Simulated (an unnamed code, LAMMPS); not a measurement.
## Liquid 1,3,5-triphenylbenzene at 473 K (84 atoms): a short ab initio trajectory

Wanted: a short trajectory of liquid 1,3,5-triphenylbenzene at 473 K (84 atoms) with its pair distributions.

Main program and level: unnamed code; Kohn-Sham DFT, PBE+D4, PAW (set soft_2), plane waves.

Measured values to set the calculation against. Mo K-alpha wide-angle X-ray scattering in transmission on the liquid in a heated cell, with the C-H distance assigned from a maximum of the differential radial distribution function (“X-ray diffraction study of structure and molecular correlations in   liquid 1,3,5triphenylbenzene at 473 K”, 2019, arxiv:1908.02165): nearest C–H distance 1.1 Å at 473 K; nearest C–C distance 1.38 Å at 473 K.

### 1. The structure

The cell holds 84 atoms: 48 C and 36 H. Its edges and angles: a = 9.960 Å, b = 9.960 Å, c = 9.960 Å, α = 90.0°, β = 90.0°, γ = 90.0°. 2 1,3,5-triphenylbenzene placed at random, at 1.03 g/cm³; overlaps pushed apart, then 10 ps at 573 K with MMFF94 bonds, angles, torsions, charges and radii (Halgren, J. Comput. Chem. 17, 490 (1996)) in harmonic and 12-6 forms. Snapshot after 20 ps at 473 K and fixed volume.

Limits known from the start: The network of contacts between molecules at the start is that of the classical potential that made the cell. The density was typed from a rule of thumb and may lie off the real one at this temperature. Only the Γ point is sampled, in a cell whose shortest periodic width is 10 Å.

### 2. Making the structure

A classical potential supplies the starting structure, since it reaches far longer times than DFT.

This step: classical MD, MMFF94 bonds, angles, torsions, charges and radii (Halgren, J. Comput. Chem. 17, 490 (1996)) in harmonic and 12-6 forms (LAMMPS 22 Jul 2025 - Update 4).

Input file in.lmp:

```
# liquid 1,3,5-triphenylbenzene
units real
atom_style full
boundary p p p
bond_style harmonic
angle_style harmonic
dihedral_style opls
improper_style harmonic
special_bonds lj 0 0 0.5 coul 0 0 0.75
read_data data.lmp
neigh_modify delay 0 every 1 check yes one 4000
comm_modify cutoff 12.0
timestep 0.5
thermo_style custom step time temp pe press density
thermo_modify norm yes
# push overlapping molecules apart
pair_style soft 2.6
pair_coeff * * 0.0
variable a equal ramp(1,60)
fix ad all adapt 1 pair soft a * * v_a
velocity all create 573 80838 mom yes dist gaussian
fix lim all nve/limit 0.03
fix lan all langevin 573 573 50 80839 zero yes
thermo 1000
run 3000 post no
unfix ad
pair_style lj/cut/coul/long 9.0
pair_modify mix arithmetic tail yes
pair_coeff 1 1 0.0678 3.5860   # C
pair_coeff 2 2 0.0216 2.5400   # H
kspace_style pppm 1.0e-4
thermo 100
minimize 1e-5 1e-3 300 3000
reset_timestep 0
# [... 14 lines left out ...]
compute msd all msd com yes
thermo 5000
fix md all nvt temp 473 473 100
run 20000 post no
print "== T473: mean square displacement over the hold $(c_msd[4]:%.2f) A^2"
unfix md
uncompute msd
write_dump all custom T473.dump id type xs ys zs modify sort id
```

On the command line:

```
$ lmp -in in.lmp -log none -nocite
```

Numbers of over 12 decimals in the logs are rounded to 6 here.

Log:

```text
LAMMPS (22 Jul 2025 - Update 4)
Reading data file ...
  orthogonal box = (0 0 0) to (9.95972 9.95972 9.95972)
  84 atoms
  orthogonal box = (0 0 0) to (9.95972 9.95972 9.95972)
  90 bonds
  144 angles
  216 dihedrals
  48 impropers
   Step          Time           Temp          PotEng         Press         Density
         0   0              573            1.0724473     -31090.64       1.0300013
      1000   500            488.51724      2.7319867      11223.817      1.0300013
      2000   1000           509.11921      2.3329221      23409.131      1.0300013
      3000   1500           516.86917      2.1877536     -331.74313      1.0300013
PPPM initialization ...
  G vector (1/distance) = 0.28015515
  grid = 5 5 5
  estimated relative force accuracy = 9.1923467e-06
   Step          Time           Temp          PotEng         Press         Density
[... 16 lines left out ...]
WARNING: Bond/angle/dihedral extent > half of periodic box length
   Step          Time           Temp          PotEng         Press         Density
      2000   1000           550.1657       2.4588243      6470.9018      1.0300013
[... 5 lines left out ...]
   Step          Time           Temp          PotEng         Press         Density
[... 4 lines left out ...]
   Step          Time           Temp          PotEng         Press         Density
[... 2 lines left out ...]
     25000   24000          465.88344      1.7257608      15514.795      1.0300013
     30000   29000          492.85383      1.6814959     -6155.8224      1.0300013
     35000   34000          468.41264      1.8982603      150.85389      1.0300013
     37000   36000          478.25948      1.861889       6919.3442      1.0300013
== T473: mean square displacement over the hold 0.30 A^2
```

The input also reads data.lmp (atoms, bonds and types; not printed here).

### 3. Single point at the start

A single point comes first, to see the forces before anything moves.

Input file input.yaml:

```yaml
crystal:
  lattice:
    - [9.95972, 0.0, 0.0]
    - [0.0, 9.95972, 0.0]
    - [0.0, 0.0, 9.95972]
  atoms:
    - { symbol: C, position: [0.09287, 0.05782, 0.83815] }
    - { symbol: C, position: [0.1587, 0.17194, 0.78192] }
    - { symbol: C, position: [0.15014, 0.28962, 0.84827] }
    - { symbol: C, position: [0.09386, 0.30164, 0.97508] }
    - { symbol: C, position: [0.03266, 0.18879, 0.02235] }
    - { symbol: C, position: [0.01731, 0.06785, 0.95548] }
    - { symbol: C, position: [0.95028, 0.94997, 0.01156] }
    - { symbol: C, position: [0.91226, 0.9403, 0.14074] }
    - { symbol: C, position: [0.84077, 0.83287, 0.19087] }
    - { symbol: C, position: [0.79525, 0.83845, 0.33007] }
    - { symbol: C, position: [0.88048, 0.80751, 0.43123] }
    - { symbol: C, position: [0.84437, 0.79113, 0.56645] }
    - { symbol: C, position: [0.71332, 0.81273, 0.61805] }
    - { symbol: C, position: [0.62388, 0.85209, 0.51712] }
    - { symbol: C, position: [0.66206, 0.85453, 0.3763] }
    - { symbol: C, position: [0.81154, 0.72006, 0.11934] }
    - { symbol: C, position: [0.82215, 0.72953, 0.9839] }
    - { symbol: C, position: [0.78395, 0.62006, 0.89514] }
    - { symbol: C, position: [0.88086, 0.55674, 0.80844] }
    - { symbol: C, position: [0.83242, 0.4475, 0.74328] }
    - { symbol: C, position: [0.71152, 0.38502, 0.76386] }
    - { symbol: C, position: [0.62623, 0.44351, 0.84858] }
    - { symbol: C, position: [0.65858, 0.55626, 0.91259] }
    - { symbol: C, position: [0.89272, 0.84163, 0.92982] }
    - { symbol: H, position: [0.09977, 0.95582, 0.79625] }
    - { symbol: H, position: [0.22413, 0.16062, 0.69573] }
    - { symbol: H, position: [0.21376, 0.374, 0.81365] }
    - { symbol: H, position: [0.1028, 0.39381, 0.03729] }
    - { symbol: H, position: [0.98313, 0.21908, 0.11552] }
    - { symbol: H, position: [0.93056, 0.02391, 0.20911] }
    - { symbol: H, position: [0.98288, 0.79456, 0.40394] }
    - { symbol: H, position: [0.9185, 0.78478, 0.64508] }
    - { symbol: H, position: [0.69025, 0.79856, 0.72209] }
    - { symbol: H, position: [0.51723, 0.86554, 0.54529] }
    - { symbol: H, position: [0.58575, 0.863, 0.29751] }
    - { symbol: H, position: [0.75887, 0.63728, 0.1656] }
    - { symbol: H, position: [0.98479, 0.59554, 0.79164] }
    - { symbol: H, position: [0.90823, 0.40207, 0.67904] }
    - { symbol: H, position: [0.69259, 0.29392, 0.71608] }
    - { symbol: H, position: [0.53017, 0.39572, 0.86604] }
    - { symbol: H, position: [0.59054, 0.60252, 0.98164] }
    - { symbol: H, position: [0.8898, 0.84891, 0.82247] }
    - { symbol: C, position: [0.40536, 0.0724, 0.09543] }
    - { symbol: C, position: [0.3774, 0.98261, 0.99105] }
    - { symbol: C, position: [0.46413, 0.97491, 0.87472] }
    - { symbol: C, position: [0.57612, 0.05359, 0.87503] }
    - { symbol: C, position: [0.60495, 0.14561, 0.97455] }
    - { symbol: C, position: [0.52115, 0.15119, 0.07915] }
    - { symbol: C, position: [0.55206, 0.24698, 0.17728] }
    - { symbol: C, position: [0.67703, 0.22732, 0.23271] }
    - { symbol: C, position: [0.72185, 0.32414, 0.32618] }
    - { symbol: C, position: [0.85074, 0.31597, 0.38378] }
    - { symbol: C, position: [0.89819, 0.18837, 0.44016] }
    - { symbol: C, position: [0.03211, 0.16958, 0.46638] }
    - { symbol: C, position: [0.12057, 0.27908, 0.45044] }
    - { symbol: C, position: [0.08137, 0.40411, 0.40675] }
    - { symbol: C, position: [0.94339, 0.42192, 0.37968] }
    - { symbol: C, position: [0.63655, 0.43455, 0.3674] }
    - { symbol: C, position: [0.50412, 0.4461, 0.32391] }
    - { symbol: C, position: [0.41607, 0.54321, 0.37841] }
    - { symbol: C, position: [0.35017, 0.6391, 0.29316] }
    - { symbol: C, position: [0.26792, 0.72928, 0.35202] }
    - { symbol: C, position: [0.25547, 0.73763, 0.49342] }
    - { symbol: C, position: [0.30553, 0.63723, 0.56469] }
    - { symbol: C, position: [0.4084, 0.56708, 0.51819] }
    - { symbol: C, position: [0.47255, 0.35377, 0.21866] }
    - { symbol: H, position: [0.35258, 0.07464, 0.19763] }
    - { symbol: H, position: [0.29129, 0.91456, 0.00756] }
    - { symbol: H, position: [0.44141, 0.91386, 0.79124] }
    - { symbol: H, position: [0.64054, 0.04075, 0.78402] }
    - { symbol: H, position: [0.69314, 0.19028, 0.96909] }
    - { symbol: H, position: [0.72935, 0.13746, 0.21584] }
    - { symbol: H, position: [0.8309, 0.10786, 0.45432] }
    - { symbol: H, position: [0.07538, 0.08098, 0.49262] }
    - { symbol: H, position: [0.23259, 0.26871, 0.46243] }
    - { symbol: H, position: [0.15341, 0.48505, 0.38735] }
    - { symbol: H, position: [0.90685, 0.52127, 0.3417] }
    - { symbol: H, position: [0.68435, 0.51053, 0.4296] }
    - { symbol: H, position: [0.35008, 0.63432, 0.1842] }
    - { symbol: H, position: [0.22366, 0.797, 0.28736] }
    - { symbol: H, position: [0.18694, 0.81365, 0.52689] }
    - { symbol: H, position: [0.30274, 0.64423, 0.67609] }
    - { symbol: H, position: [0.45708, 0.4854, 0.57389] }
    - { symbol: H, position: [0.36786, 0.36032, 0.19688] }
kpoints:
  mp_grid: { grid: [1, 1, 1] }
hamiltonian:
  xc: pbe
  dispersion: d4
scf:
  occupations: { method: gaussian, width: 0.05 }
output:
  forces: true
```

On the command line:

```
$ dft run input.yaml --threads 4 --pin off --max-ram 8192MiB --backend cpu --events-out ev --progress --plain --runs-dir out
```

Log:

```text
Engine: dft, aarch64-unknown-linux-gnu
Pseudopotentials: kind: paw
Pseudopotential: C, paw, valence charge 4, recommended cutoff 420 eV (normal), C.paw
Pseudopotential: H, paw, valence charge 1, recommended cutoff 420 eV (normal), H.paw
[... 5 lines on functional and potentials left out ...]
Crystal: 84 atoms, lattice volume = 987.965 Å³
Basis set: ecut = 420 eV, 19309 PW (Γ), exchange–correlation on 144×144×144 points (8 copies of the dense FFT grid, shifted against one another)
Bands: 198, of which v1, the nominal top of the filled ones, is band 114 counted from 1 (113 counted from 0)
Symmetry: 1 space group operations
Space group: P1 (ITA 1), of the structure as read, at distance tolerance 1.0e-4 Å
k-points: 1
[... 5 lines on functional and potentials left out ...]
Initial density: superposition of atomic densities (neutral atoms: chi_scale 0, normalization atom), corrected by the library's trained network
Initial wavefunctions: pseudopotential atomic-orbital guess
Functional: x = pbe(κ = 0.804, μ = 0.219515), c = pbe(β = 0.066725)
SCF iter   1: F=—  HF=-12616.632072 eV  |F-HF|=—  |Δ(HF+E_count)|=         —  Δρ=3.49e-3  dr2=1.45e-1  ethr=1.77e-3  ⟨swp⟩=6.0  Hψ=908  notcnv=0  defer=42
preconditioner: auto → Resta (q_TF=auto, 2.137 Å⁻¹)  ε∞=2.5  [insulator: Δε(μ)=3.337 eV  Ē_g=14.717 eV  σ=0.050 eV  W_gap=1.00  n_scr=170 (ndim 8)  ℏωp=17.8 eV  f_vac=0.257  D(μ)=0.00/eV (n_scr^D=0)  ε∞_Penn≈2.5]
SCF iter   2: F=—  HF=-12616.623415 eV  |F-HF|=—  |Δ(HF+E_count)|=   8.66e-3  Δρ=1.76e-3  dr2=3.10e-2  ethr=6.36e-5  ⟨swp⟩=2.0  Hψ=342  notcnv=0  defer=71
SCF iter   3: F=—  HF=-12616.631075 eV  |F-HF|=—  |Δ(HF+E_count)|=   7.66e-3  Δρ=6.90e-4  dr2=6.01e-3  ethr=1.36e-5  ⟨swp⟩=2.0  Hψ=193  notcnv=0  defer=5
automatic band count: iteration 3 solves 132 bands in place of 198: the levels show a gap, and the empty bands left out lie too high to hold charge; the band table lists the bands solved (type scf.n_extra_bands for more)
SCF iter   4: F=—  HF=-12616.631397 eV  |F-HF|=—  |Δ(HF+E_count)|=   3.23e-4  Δρ=1.96e-4  dr2=7.16e-4  ethr=2.64e-6  ⟨swp⟩=2.0  Hψ=209  notcnv=0  defer=5
SCF iter   5: F=—  HF=-12616.631391 eV  |F-HF|=—  |Δ(HF+E_count)|=   6.41e-6  Δρ=8.34e-5  dr2=1.29e-4  ethr=3.14e-7  ⟨swp⟩=2.0  Hψ=213  notcnv=0  defer=5
SCF iter   6: F=—  HF=-12616.631386 eV  |F-HF|=—  |Δ(HF+E_count)|=   4.54e-6  Δρ=3.56e-5  dr2=2.07e-5  ethr=5.66e-8  ⟨swp⟩=2.0  Hψ=222  notcnv=0  defer=5
SCF iter   7: F=—  HF=-12616.632208 eV  |F-HF|=—  |Δ(HF+E_count)|=   8.22e-4  Δρ=1.48e-5  dr2=3.44e-6  ethr=9.08e-9  ⟨swp⟩=2.0  Hψ=227  notcnv=0  defer=14
SCF iter   8: F=—  HF=-12616.632207 eV  |F-HF|=—  |Δ(HF+E_count)|=   1.71e-6  Δρ=4.20e-6  dr2=2.95e-7  ethr=1.51e-9  ⟨swp⟩=2.0  Hψ=222  notcnv=0  defer=14
SCF iter   9: F=-12616.632206 eV  HF=-12616.632207 eV  |F-HF|=5.92e-8  |Δ(HF+E_count)|=   1.13e-7  Δρ=2.14e-6  dr2=7.10e-8  ethr=4.39e-11  ⟨swp⟩=5.0  Hψ=472  notcnv=0
SCF 1 converged in 9 iterations: F = -12616.632206 eV  dr2 = 7.10e-8
  greatest PAW one-centre occupation: 0.704 electrons in one spin orbital (limit 2), on the C atom at site 46 (counted from 0), in its partial waves of l = 0
SCF converged after 9 iterations
Free energy (F): -12616.632206 eV
Harris-Foulkes:  -12616.632207 eV  (|F-HF|=5.92e-8)
Internal energy: -12616.632206 eV  (E = F + TS)
E sigma→0 (E₀):  -12616.632206 eV
Fermi energy:    1.350724 eV
--- Per-component energies (eV) ---
  E_band       = -1616.405951
  E_kinetic    = 4875.224030
  E_local      = -16134.071763  (includes V_loc(G=0)·N_el)
  E_nonlocal   = 1388.745246
  E_hartree    = 5938.776471
  E_xc         = -2627.995896
  E_vxc        = -3267.713186  (∫ρ·V_xc dr)
  E_paw        = -4792.572397  (= ΣΔE_a)
  E_vpaw       = -356.087041  (= ΣTr[D̂ρ^β])
  E_aug_tail   = -0.049533  (compensation charges beyond the density's cutoff)
  E_ewald      = -1259.014056
  E_disp       = -5.674309  (pairwise vdW)
  E_smearing   = -0.000000  (= −TS)
  E_closure    = -0.000000  (closes the sum)
  Σ components = -12616.632206   (vs F -12616.632206, Δ=0.00e0)
--- Forces (eV/Å), atoms counted from 1 ---
  atom   1  C      0.18017477    -0.00583814    -0.99417511
  atom   2  C     -0.60953178    -2.75785437     0.06810188
  atom   3  C      1.91311426     2.81378479     0.31327999
  atom   4  C      0.59838750     0.27032834    -0.74273896
  atom   5  C     -1.82145274     1.30304118     2.33119007
  atom   6  C      1.01667164    -0.30548452    -0.37622768
  atom   7  C     -1.42409863    -1.76186298    -2.98610191
  atom   8  C     -0.14388895     0.93758783     2.17323706
  atom   9  C     -0.19479874     0.55117557     1.58327446
  atom  10  C     -2.14441028    -0.33641861     1.20507163
  atom  11  C      1.38315494    -0.32222711     2.16245062
  atom  12  C     -0.51827842     0.87917388     0.82429852
  atom  13  C      1.14936487     0.33182770    -2.94281082
  atom  14  C     -0.66962607    -0.63442266    -1.12978492
[...]
atom  83  H      0.08025232     0.54161680     0.47608246
  atom  84  H     -0.84675220    -0.30364771    -1.07821714
  max |Σ_I F_I| component: 1.33e-4 eV/Å
```

Elapsed: 4.5 s, on 4 threads of Arm Neoverse V2, shared host; peak memory 0.91 GiB; 17 s of CPU time.

Reading the cycles: dr2 is the Hartree energy of the density residual (eV), the measure of convergence; HF is the Harris–Foulkes estimate of the energy, which meets the free energy F at convergence.

Numbers from this run:

| Item | Value |
| --- | --- |
| free energy | -12616.6322 eV |
| free energy per atom | -150.1980 eV/atom |
| SCF cycles | 9 |
| r.m.s. force component | 1.323 eV/Å |
| longest force | 5.682 eV/Å |
| Fermi energy | 1.351 eV |

The r.m.s. force component of 1.3 eV/Å sets the starting point.

Length of the force by element:

```csv
element,coordination,atoms,mean length of the force (eV/Å),spread,least,most
C,all,48,2.54,1.19,0.568,5.68
H,all,36,1.04,0.852,0.198,4.65
```

[end of part 1 of 3]

[Logs are printed without paths, hosts, clocks, repeated set-up lines and the standing remarks that a program may print on its own settings, such as how far it seeks lower states.]

[Hosts, paths, dates, database ids (printed as entryN), source tags and the programs' standing remarks are cut or masked in the printed files.]

[The MMFF94 radii named for the starting cell were scaled by 0.96; in molecules described by MMFF94, hydrogen bound to N, O or S took a small fixed 12-6 site in their place.]
